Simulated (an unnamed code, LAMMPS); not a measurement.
# An extra electron or hole in amorphous Al2O3 (155 atoms)

Aim: add and remove one electron in amorphous Al2O3 (155 atoms), with atoms held and relaxed, and read trapping energy and localisation.

Main program and level: unnamed code; Kohn-Sham DFT, r2SCAN, PAW (set soft_1), plane waves.

## 1. Set-up

The cell holds 155 atoms: 62 Al and 93 O. Cell: a = 12.051 Å, b = 12.051 Å, c = 12.051 Å, α = 90.0°, β = 90.0°, γ = 90.0°. 155 atoms (62 Al, 93 O) placed at random at 3 g/cm³, melted at 5000 K for 10 ps at fixed volume with the Morse and Coulomb pair potential with partial charges (Pedone, Malavasi, Menziani, Cormack and Segre, J. Phys. Chem. B 110, 11780 (2006)). Quenched from 5000 K to 300 K at 20 K/ps and fixed volume, held 5 ps, then minimised at fixed cell.

Limits known from the start: The quench rate of 20 K/ps far exceeds what a furnace or splat quench reaches, so expect more defects and frozen-in strain than in a real sample. The network of bonds at the start is that of the classical potential that made the cell, and needn't be the one that DFT or experiment would give. Sampling is at Γ alone, for a cell whose shortest periodic width is 12 Å.

## 2. Single point at the start

A single point comes first, to see the forces before anything moves.

Input file input.yaml:

```yaml
crystal:
  lattice:
    - [12.051, 0.0, 0.0]
    - [0.0, 12.051, 0.0]
    - [0.0, 0.0, 12.051]
  atoms:
    - { symbol: Al, position: [0.34765, 0.75164, 0.57978] }
    - { symbol: Al, position: [0.82014, 0.85565, 0.52711] }
    - { symbol: Al, position: [0.44798, 0.136, 0.71486] }
    - { symbol: Al, position: [0.8085, 0.32935, 0.6335] }
    - { symbol: Al, position: [0.97329, 0.68716, 0.40387] }
    - { symbol: Al, position: [0.5418, 0.5461, 0.92402] }
    - { symbol: Al, position: [0.66475, 0.38447, 0.47342] }
    - { symbol: Al, position: [0.84874, 0.93052, 0.05289] }
    - { symbol: Al, position: [0.20078, 0.11652, 0.81684] }
    - { symbol: Al, position: [0.77646, 0.8539, 0.81051] }
    - { symbol: Al, position: [0.80758, 0.29725, 0.91324] }
    - { symbol: Al, position: [0.16615, 0.51759, 0.94178] }
    - { symbol: Al, position: [0.27568, 0.50384, 0.5597] }
    - { symbol: Al, position: [0.31887, 0.88774, 0.16501] }
    - { symbol: Al, position: [0.15752, 0.392, 0.37818] }
    - { symbol: Al, position: [0.76263, 0.87261, 0.29829] }
    - { symbol: Al, position: [0.40898, 0.74938, 0.82111] }
    - { symbol: Al, position: [0.42108, 0.345, 0.34861] }
    - { symbol: Al, position: [0.37108, 0.66132, 0.05609] }
    - { symbol: Al, position: [0.58823, 0.89571, 0.92019] }
    - { symbol: Al, position: [0.26325, 0.37006, 0.77153] }
    - { symbol: Al, position: [0.54387, 0.9467, 0.168] }
    - { symbol: Al, position: [0.97527, 0.7506, 0.67304] }
    - { symbol: Al, position: [0.85048, 0.07997, 0.84712] }
    - { symbol: Al, position: [0.41022, 0.60069, 0.34502] }
    - { symbol: Al, position: [0.05195, 0.17379, 0.43789] }
    - { symbol: Al, position: [0.01344, 0.49125, 0.57885] }
    - { symbol: Al, position: [0.3921, 0.01372, 0.93452] }
    - { symbol: Al, position: [0.22298, 0.82413, 0.93332] }
    - { symbol: Al, position: [0.66198, 0.64957, 0.4424] }
    - { symbol: Al, position: [0.06147, 0.83615, 0.18211] }
    - { symbol: Al, position: [0.10171, 0.10223, 0.19393] }
    [... 117 atom lines left out ...]
    - { symbol: O, position: [0.53607, 0.67691, 0.37041] }
    - { symbol: O, position: [0.25674, 0.57088, 0.04873] }
    - { symbol: O, position: [0.54535, 0.3147, 0.43002] }
    - { symbol: O, position: [0.37416, 0.52884, 0.46161] }
    - { symbol: O, position: [0.5103, 0.84746, 0.51585] }
    - { symbol: O, position: [0.52297, 0.01286, 0.66818] }
kpoints:
  mp_grid: { grid: [1, 1, 1] }
hamiltonian:
  xc: r2scan
  pseudopotentials: { kind: paw, paw: { folder: soft_1 } }
scf:
  occupations: { method: fixed }
output:
  forces: true
```

Launch:

```bash
dft run input.yaml --threads 4 --pin off --max-ram 15872MiB --backend cpu --events-out ev --progress --plain --runs-dir out
```

Numbers of over 12 decimals in the logs are rounded to 6 here.

The program printed:

```text
[...]
Pseudopotentials: kind: paw
Pseudopotential: Al, paw, valence charge 3, recommended cutoff 500 eV (meta_gga), soft_1/Al.paw
Pseudopotential: O, paw, valence charge 6, recommended cutoff 500 eV (meta_gga), soft_1/O.paw
[...]
Crystal: 155 atoms, lattice volume = 1750.126 Å³
Basis set: ecut = 500 eV, 44299 PW (Γ), exchange–correlation on 360×360×360 points (64 copies of the dense FFT grid, shifted against one another)
Bands: 527, of which v1, the nominal top of the filled ones, is band 372 counted from 1 (371 counted from 0)
Symmetry: 1 space group operations
Space group: P1 (ITA 1), of the structure as read, at distance tolerance 1.2e-4 Å
k-points: 1
[...]
Initial density: superposition of atomic densities (chi_scale 0.1, normalization cell, long waves kept (reshape's long-wave potential 0.06 eV rms))
Initial wavefunctions: pseudopotential atomic-orbital guess
[...]
SCF iter   1: F=—  HF=-86686.419579 eV  |F-HF|=—  |Δ(HF+E_count)|=         —  Δρ=1.29e-1  dr2=3.05e2  dr2_τ=2.99e1  ethr=3.10e-3  ⟨swp⟩=5.0  Hψ=1591  notcnv=0  defer=149
preconditioner: auto → Resta (q_TF=auto, 2.366 Å⁻¹)  ε∞=2.8  [insulator: Δε(μ)=5.698 eV  Ē_g=18.064 eV  n_scr=388 (ndim 8)  ℏωp=24.2 eV  f_vac=0.011  ε∞_Penn≈2.8]
SCF iter   2: F=—  HF=-86616.943692 eV  |F-HF|=—  |Δ(HF+E_count)|=    6.95e1  Δρ=4.57e-2  dr2=2.10e1  dr2_τ=6.44e0  ethr=3.10e-3  ⟨swp⟩=4.0  Hψ=1178  notcnv=0  defer=150
SCF iter   3: F=—  HF=-86623.200891 eV  |F-HF|=—  |Δ(HF+E_count)|=    6.26e0  Δρ=2.28e-2  dr2=6.32e0  dr2_τ=4.21e-1  ethr=2.83e-3  ⟨swp⟩=2.0  Hψ=503  notcnv=0  defer=109
automatic band count: iteration 3 solves 488 bands in place of 527: the levels show a gap, and the empty bands left out lie too high to hold charge; the band table lists the bands solved (type scf.n_extra_bands for more)
SCF iter   4: F=—  HF=-86623.354130 eV  |F-HF|=—  |Δ(HF+E_count)|=   1.53e-1  Δρ=3.78e-3  dr2=1.84e-1  dr2_τ=2.57e-2  ethr=8.50e-4  ⟨swp⟩=4.0  Hψ=756  notcnv=0  defer=114
SCF iter   5: F=—  HF=-86623.339186 eV  |F-HF|=—  |Δ(HF+E_count)|=   1.49e-2  Δρ=1.37e-3  dr2=2.60e-2  dr2_τ=3.01e-3  ethr=2.47e-5  ⟨swp⟩=2.0  Hψ=791  notcnv=0  defer=114
[...]
SCF iter  10: F=—  HF=-86623.346327 eV  |F-HF|=—  |Δ(HF+E_count)|=   1.76e-6  Δρ=9.45e-6  dr2=1.25e-6  dr2_τ=1.49e-7  ethr=4.55e-10  ⟨swp⟩=2.0  Hψ=751  notcnv=0  defer=110
SCF iter  11: F=-86623.346327 eV  HF=-86623.346327 eV  |F-HF|=5.08e-8  |Δ(HF+E_count)|=   8.44e-8  Δρ=1.64e-6  dr2=5.34e-8  dr2_τ=3.91e-9  ethr=1.34e-11  ⟨swp⟩=3.0  Hψ=1727  notcnv=0
SCF 1 converged in 11 iterations: F = -86623.346327 eV  dr2 = 5.34e-8
[...]
SCF converged after 11 iterations
Free energy (F): -86623.346327 eV
Harris-Foulkes:  -86623.346327 eV  (|F-HF|=5.08e-8)
Internal energy: -86623.346327 eV  (E = F + TS)
E sigma→0 (E₀):  -86623.346327 eV
Fermi energy:    4.813142 eV
--- Per-component energies (eV) ---
[...]
Σ components = -86623.346327   (vs F -86623.346327, Δ=0.00e0)
--- Forces (eV/Å), atoms counted from 1 ---
  atom   1  Al    -0.34883386     0.27137582    -0.03072445
  atom   2  Al     0.73208710     0.00172051     0.20403917
  atom   3  Al     0.01584978     0.19647393    -0.29872684
  atom   4  Al    -0.43112878     0.29547269     0.09765736
[...]
atom 155  O     -0.48680871    -0.14416055     0.26320100
  max |Σ_I F_I| component: 1.35e-4 eV/Å
```

It took 72 s on 4 threads of Arm Neoverse V1, shared host; peak memory 4.7 GiB.

The r.m.s. force at the start is 0.40 eV/Å.

## 3. Relaxation

The atoms are relaxed in the fixed cell, aiming at the force tolerance of the input.

Input file input.yaml:

```yaml
crystal:
  lattice:
    - [12.051, 0.0, 0.0]
    - [0.0, 12.051, 0.0]
    - [0.0, 0.0, 12.051]
  atoms:
    [... the 155 atom lines of step 2 ...]
kpoints:
  mp_grid: { grid: [1, 1, 1] }
hamiltonian:
  xc: r2scan
  pseudopotentials: { kind: paw, paw: { folder: soft_1 } }
scf:
  occupations: { method: fixed }
output:
  forces: true
relax:
  f_tol: 0.05
  max_steps: 120
```

The program printed:

```text
[...]
Crystal: 155 atoms, lattice volume = 1750.126 Å³
Basis set: ecut = 500 eV, 44299 PW (Γ), exchange–correlation on 360×360×360 points (64 copies of the dense FFT grid, shifted against one another)
Bands: 527, of which v1, the nominal top of the filled ones, is band 372 counted from 1 (371 counted from 0)
Symmetry: 1 space group operations
[...]
k-points: 1
[...]
SCF iter   1: F=—  HF=-86686.419578 eV  |F-HF|=—  |Δ(HF+E_count)|=         —  Δρ=1.29e-1  dr2=3.05e2  dr2_τ=2.99e1  ethr=3.10e-3  ⟨swp⟩=5.0  Hψ=1591  notcnv=0  defer=149
[...]
SCF iter   8: F=-86623.346320 eV  HF=-86623.346295 eV  |F-HF|=2.52e-5  |Δ(HF+E_count)|=   2.03e-6  Δρ=3.97e-5  dr2=2.88e-5  dr2_τ=2.76e-6  ethr=8.40e-9  ⟨swp⟩=3.0  Hψ=1715  notcnv=0
SCF 1 converged in 8 iterations: F = -86623.346320 eV  dr2 = 2.88e-5
[...]
relax step   1: F+E_penalty+E_count = -86623.34631989 eV  Δ(F+E_penalty+E_count) = +0.000e0 eV  max|allowed force component| = 1.526e0 eV/Å  Δτ_max = 0.0000 Å  (8 SCF iters, dr2 threshold 6.25e-5 eV, accepted)
[...]
relax step   2: F+E_penalty+E_count = -86624.62140713 eV  Δ(F+E_penalty+E_count) = -1.275e0 eV  max|allowed force component| = 9.904e-1 eV/Å  Δτ_max = 0.0669 Å  (6 SCF iters, dr2 threshold 1.00e-4 eV, accepted)
[...]
relax step   3: F+E_penalty+E_count = -86625.81123198 eV  Δ(F+E_penalty+E_count) = -1.190e0 eV  max|allowed force component| = 3.711e-1 eV/Å  Δτ_max = 0.2000 Å  (7 SCF iters, dr2 threshold 6.13e-5 eV, accepted)
[...]
relax step   4: F+E_penalty+E_count = -86626.18777755 eV  Δ(F+E_penalty+E_count) = -3.765e-1 eV  max|allowed force component| = 1.046e-1 eV/Å  Δτ_max = 0.2000 Å  (7 SCF iters, dr2 threshold 1.93e-5 eV, accepted)
[...]
relax step   5: F+E_penalty+E_count = -86626.24604998 eV  Δ(F+E_penalty+E_count) = -5.827e-2 eV  max|allowed force component| = 2.570e-1 eV/Å  Δτ_max = 0.2000 Å  (9 SCF iters, accepted)
[...]
relax step   6: F+E_penalty+E_count = -86626.37688659 eV  Δ(F+E_penalty+E_count) = -1.308e-1 eV  max|allowed force component| = 1.001e-1 eV/Å  Δτ_max = 0.2000 Å  (8 SCF iters, dr2 threshold 5.24e-6 eV, accepted)
[...]
relax step   7: F+E_penalty+E_count = -86626.39122343 eV  Δ(F+E_penalty+E_count) = -1.434e-2 eV  max|allowed force component| = 2.510e-2 eV/Å  Δτ_max = 0.0942 Å  (8 SCF iters, accepted)
[...]
SCF iter   2: F=-86626.391223 eV  HF=-86626.391223 eV  |F-HF|=2.10e-8  |Δ(HF+E_count)|=   1.96e-8  Δρ=8.92e-7  dr2=2.28e-8  dr2_τ=1.29e-9  ethr=1.13e-11  ⟨swp⟩=3.0  Hψ=1258  notcnv=0
SCF 8 converged in 2 iterations: F = -86626.391223 eV  dr2 = 2.28e-8
SCF converged after 2 iterations
Free energy (F): -86626.391223 eV
[...]
Internal energy: -86626.391223 eV  (E = F + TS)
E sigma→0 (E₀):  -86626.391223 eV
Fermi energy:    4.408699 eV
[...]
--- Forces (eV/Å), atoms counted from 1 ---
  atom   1  Al    -0.00440062     0.00067391     0.00200599
  atom   2  Al     0.00087304    -0.00281357     0.00025599
  atom   3  Al     0.00598613    -0.00010308    -0.00177290
  atom   4  Al     0.00768553    -0.01425953    -0.00542906
  atom   5  Al    -0.00001108     0.00013179     0.00908813
  atom   6  Al     0.00127283     0.00048770     0.01271002
  atom   7  Al    -0.00519343    -0.00940937    -0.01139017
  atom   8  Al    -0.00946303     0.00316189     0.00079748
  atom   9  Al    -0.00665398    -0.01136665    -0.00606175
  atom  10  Al    -0.00147252     0.00009495    -0.00142432
  atom  11  Al     0.00384351     0.00904582     0.01752440
  atom  12  Al     0.01283751    -0.00070349    -0.00140306
  atom  13  Al    -0.00849562     0.00661363     0.00307081
  atom  14  Al     0.00061779    -0.00132393     0.00281919
[...]
atom 154  O      0.00107638    -0.00039838     0.00035979
  atom 155  O      0.00583309     0.00821857     0.00088687
  max |Σ_I F_I| component: 4.20e-4 eV/Å
--- Relaxed structure (7 steps of the walk, 7 accepted, 0 SCFs on fresh bases) ---
  F+E_penalty+E_count = -86626.39122343 eV   max|allowed force component| = 2.510e-2 eV/Å
  atoms:
    - { symbol: Al, position: [0.358179, 0.753940, 0.575985] }
    - { symbol: Al, position: [0.814484, 0.851512, 0.522641] }
    - { symbol: Al, position: [0.445932, 0.142846, 0.708667] }
    - { symbol: Al, position: [0.793421, 0.301807, 0.627667] }
[...]
- { symbol: O, position: [0.525588, 0.024961, 0.660412] }
```

Elapsed: 6.6 min, on 4 threads; peak memory 4.7 GiB; 26 min of CPU time.

The relaxation converged after 7 steps, 3.04 eV below its start, with a largest force component of 0.025 eV/Å.

## 4. Single point at the relaxed geometry

The electronic structure is read at the final geometry, in a run of its own.

Input file input.yaml:

```yaml
crystal:
  lattice:
    - [12.051, 0.0, 0.0]
    - [0.0, 12.051, 0.0]
    - [0.0, 0.0, 12.051]
  atoms:
    - { symbol: Al, position: [0.35818, 0.75394, 0.57598] }
    - { symbol: Al, position: [0.81448, 0.85151, 0.52264] }
    - { symbol: Al, position: [0.44593, 0.14285, 0.70867] }
    - { symbol: Al, position: [0.79342, 0.30181, 0.62767] }
    - { symbol: Al, position: [0.97197, 0.67035, 0.41015] }
    - { symbol: Al, position: [0.54248, 0.54706, 0.92596] }
    [... 143 atom lines left out ...]
    - { symbol: O, position: [0.53765, 0.67482, 0.37284] }
    - { symbol: O, position: [0.25218, 0.57117, 0.04889] }
    - { symbol: O, position: [0.54035, 0.31515, 0.43586] }
    - { symbol: O, position: [0.37493, 0.49969, 0.45574] }
    - { symbol: O, position: [0.49609, 0.84678, 0.51814] }
    - { symbol: O, position: [0.52559, 0.02496, 0.66041] }
kpoints:
  mp_grid: { grid: [1, 1, 1] }
hamiltonian:
  xc: r2scan
  pseudopotentials: { kind: paw, paw: { folder: soft_1 } }
scf:
  occupations: { method: fixed }
output:
  forces: true
  stress: true
  populations: true
  dos:
    method: { smearing: { sigma: 0.15 } }
    de: 0.1
    projected: { site_lists: { Al: [Al], O: [O] } }
  eigenvalues: true
  write_density: true
  write_potential: true
  volumetric_format: npy
  elf: true
```

The program printed:

```text
[...]
Crystal: 155 atoms, lattice volume = 1750.126 Å³
Basis set: ecut = 500 eV, 44299 PW (Γ), exchange–correlation on 360×360×360 points (64 copies of the dense FFT grid, shifted against one another)
Bands: 527, of which v1, the nominal top of the filled ones, is band 372 counted from 1 (371 counted from 0)
Symmetry: 1 space group operations
[...]
k-points: 1
[...]
SCF iter   1: F=—  HF=-86686.244810 eV  |F-HF|=—  |Δ(HF+E_count)|=         —  Δρ=1.26e-1  dr2=2.95e2  dr2_τ=2.89e1  ethr=3.10e-3  ⟨swp⟩=5.0  Hψ=1815  notcnv=0  defer=148
[...]
SCF iter  11: F=-86626.391213 eV  HF=-86626.391213 eV  |F-HF|=4.67e-8  |Δ(HF+E_count)|=   5.81e-8  Δρ=1.70e-6  dr2=5.65e-8  dr2_τ=4.12e-9  ethr=1.34e-11  ⟨swp⟩=23.0  Hψ=5057  notcnv=0
SCF 1 converged in 11 iterations: F = -86626.391213 eV  dr2 = 5.65e-8
[...]
SCF converged after 11 iterations
Free energy (F): -86626.391213 eV
[...]
Internal energy: -86626.391213 eV  (E = F + TS)
E sigma→0 (E₀):  -86626.391213 eV
Fermi energy:    4.408740 eV
[...]
--- Forces (eV/Å), atoms counted from 1 ---
  atom   1  Al    -0.00419086     0.00070487     0.00355376
  atom   2  Al     0.00211397    -0.00269802     0.00048418
  atom   3  Al     0.00670650    -0.00232988    -0.00306792
  atom   4  Al     0.00841365    -0.01433645    -0.00631282
  atom   5  Al    -0.00017044    -0.00037944     0.00914581
  atom   6  Al     0.00134805    -0.00008451     0.01193732
  atom   7  Al    -0.00414071    -0.00755390    -0.01143717
  atom   8  Al    -0.01046800     0.00453123     0.00101845
  atom   9  Al    -0.00582216    -0.01184580    -0.00571164
  atom  10  Al     0.00095875    -0.00129020    -0.00166199
  atom  11  Al     0.00555369     0.00908269     0.01739140
  atom  12  Al     0.01168639    -0.00100077    -0.00150433
  atom  13  Al    -0.00927440     0.00735569     0.00285043
  atom  14  Al     0.00129216    -0.00120234     0.00209961
[...]
atom 154  O      0.00063574    -0.00071523     0.00099081
  atom 155  O      0.00571156     0.00882457     0.00134287
  max |Σ_I F_I| component: 4.15e-4 eV/Å
--- Stress (GPa, compression-positive) ---
       -2.781399      -1.315381      -1.096308
       -1.315333      -5.883741       0.242969
       -1.096318       0.242971      -5.006026
  P = ⅓ Tr σ = -4.5571 GPa (-45.571 kbar)
--- Band table (eV) ---
[...]
--- Löwdin populations: 155 sites ---
  site symbol       q [e]
     0     Al      1.5908
     1     Al      1.6570
     2     Al      1.6020
[...]
154      O      6.8695
  spilling = 0.008440 (of n_electrons = 744.000000)
```

It took 1.8 min on 4 threads; peak memory 5 GiB; 7.2 min of CPU time.

Read from the output:

```
free energy                                      : -86626.3912 eV
free energy per atom                             : -558.8799 eV/atom
SCF cycles                                       : 11
pressure                                         : -4.557 GPa
r.m.s. force component                           : 0.00585 eV/Å
longest force                                    : 0.03189 eV/Å
Fermi energy                                     : 4.409 eV
gap (highest filled to lowest empty level) : 4.167 eV
spilling of the projection                       : 0.00844
```

Löwdin charges by element and coordination (they lack the spilled electrons, 0.041 e an atom on average):

```csv
element,coordination,atoms,mean charge (e),spread,least,most
Al,all,62,1.40,0.0224,1.34,1.44
Al,4,40,1.41,0.0141,1.37,1.44
Al,5,21,1.38,0.0165,1.34,1.41
Al,6,1,1.35,0,1.35,1.35
O,all,93,-0.866,0.0172,-0.914,-0.814
O,2,12,-0.896,0.0153,-0.914,-0.851
O,3,77,-0.863,0.0106,-0.879,-0.825
O,4,4,-0.835,0.0127,-0.846,-0.814
```

Density of states as counts of states in windows of 1 eV (from the Fermi level), total and the larger projections:

```csv
from (eV),to (eV),total,O p,Al p
-14,-7,0.0,0.0,0.0
-7,-6,39.9,30.3,2.6
-6,-5,60.0,46.3,5.8
-5,-4,81.8,65.6,10.9
-4,-3,90.9,77.5,9.5
-3,-2,107.0,97.0,6.7
-2,-1,101.4,95.7,3.2
-1,0,73.4,70.2,1.7
0,1,3.6,3.4,0.1
1,4,0.0,0.0,0.0
4,5,2.0,0.0,0.1
```

With fixed occupations the program's Fermi level is the highest filled level; weight inside the gap is the broadening of levels at its edges.

Between -21 and -14 eV lie 186 more states.

The levels nearest the highest filled one (over half full), pooled over k-points and spins:

```csv
level less the highest filled one (eV),occupation
-0.218,2
-0.183,2
-0.165,2
-0.079,2
-0.0617,2
0,2
4.17,0
5.67,0
5.78,0
5.85,0
5.90,0
6.10,0
```

ELF in the ab plane at fractional z = 0.168, with atoms of Al and O within 0.2 Å of it. It is the smooth field of the valence electrons, not physical close to the nuclei.

Values, 13 rows by 16 columns, each cell a mean:
```
0.60 0.79 0.42 0.10 0.10 0.41 0.47 0.32 0.04 0.14 0.11 0.31 0.73 0.73 0.36 0.06
0.14 0.24 0.26 0.47 0.15 0.04 0.30 0.35 0.09 0.12 0.06 0.09 0.28 0.22 0.11 0.15
0.13 0.23 0.23 0.24 0.10 0.09 0.19 0.17 0.06 0.11 0.14 0.59 0.68 0.29 0.26 0.33
0.67 0.73 0.45 0.05 0.12 0.13 0.08 0.38 0.48 0.24 0.35 0.78 0.69 0.59 0.07 0.22
0.71 0.73 0.53 0.12 0.43 0.41 0.21 0.76 0.80 0.49 0.11 0.32 0.37 0.17 0.08 0.23
0.16 0.28 0.07 0.03 0.13 0.09 0.07 0.39 0.51 0.24 0.45 0.39 0.08 0.04 0.10 0.05
0.02 0.26 0.47 0.21 0.04 0.02 0.19 0.20 0.03 0.49 0.70 0.78 0.29 0.14 0.16 0.03
0.01 0.13 0.31 0.20 0.02 0.02 0.11 0.13 0.06 0.39 0.67 0.55 0.17 0.69 0.66 0.22
0.21 0.08 0.02 0.02 0.00 0.01 0.02 0.02 0.01 0.04 0.21 0.35 0.20 0.42 0.41 0.16
0.78 0.57 0.07 0.16 0.19 0.05 0.10 0.13 0.05 0.06 0.61 0.80 0.63 0.10 0.11 0.64
0.77 0.62 0.27 0.71 0.75 0.20 0.05 0.11 0.06 0.17 0.29 0.67 0.53 0.08 0.08 0.59
0.29 0.12 0.29 0.77 0.75 0.24 0.24 0.12 0.37 0.75 0.71 0.24 0.17 0.13 0.03 0.11
0.50 0.72 0.39 0.23 0.20 0.39 0.74 0.46 0.37 0.78 0.66 0.27 0.73 0.70 0.30 0.05
```
Columns run along a (12.1 Å), rows up along b (12.1 Å). Atoms in or near the plane, at fractional coordinates: Al at (0.32, 0.89), Al at (0.54, 0.94), Al at (0.06, 0.84), Al at (0.53, 0.50), Al at (0.38, 0.15), Al at (0.18, 0.58), Al at (0.90, 0.69), O at (0.76, 0.75), O at (0.80, 0.98), O at (0.67, 0.48), O at (0.07, 0.68).

Valence density in the ab plane at fractional z = 0.168, with atoms of Al and O within 0.2 Å of it. It is the smooth field of the valence electrons, not physical close to the nuclei.

Ten steps, logarithmic in the rise over the least value, from '0' (0.0 e/Å³) to '9' (6.5 e/Å³), each cell a mean:
```
3577631111234554321232213689963101
2455422221123333211122112467642111
2233333332112333322222111233321122
2111233332212333222222112222112233
2222222222222222111111235665322333
3454321111111111111111247997432333
5788531111211112333221347997521123
5899742123332225776421234554321123
4677532234432235887521111222222222
2233311133321124665321111000111111
0011111122111112333234443210001000
0001222211000122211247886421000000
0001232210000122211257997421221100
0001222100000112211235675323443210
0000010000000000110112333123454310
1000000000000000000001122223343211
3321000000000000000001245532222223
6653100000001111100002468753111235
8874212233211222210012468753111246
7764234666421122111112345532111135
3432235787531111112455433221100012
1221135676432222124688742222110001
1344322333223443224788743344421000
2466532111235654323566433578752101
```
Columns run along a (12.1 Å), rows up along b (12.1 Å). Atoms in or near the plane, at fractional coordinates: Al at (0.32, 0.89), Al at (0.54, 0.94), Al at (0.06, 0.84), Al at (0.53, 0.50), Al at (0.38, 0.15), Al at (0.18, 0.58), Al at (0.90, 0.69), O at (0.76, 0.75), O at (0.80, 0.98), O at (0.67, 0.48), O at (0.07, 0.68).

Between filled and empty levels lie 4.17 eV (at Γ alone); a semilocal functional tends to put such gaps too low. In a disordered cell it changes from sample to sample, and tail or defect levels can set it. Mean Löwdin charges: Al +1.40, O -0.87 e (they miss 0.84 % of the electrons, so they add up to more than the cell's charge).

(Part 1 of 3 ends here.)

[Logs are printed without paths, hosts, clocks, repeated set-up lines and the standing remarks that a program may print on its own settings, such as how far it seeks lower states.]

[Hosts, paths, dates, database ids (printed as entryN), source tags and the programs' standing remarks are cut or masked in the printed files.]
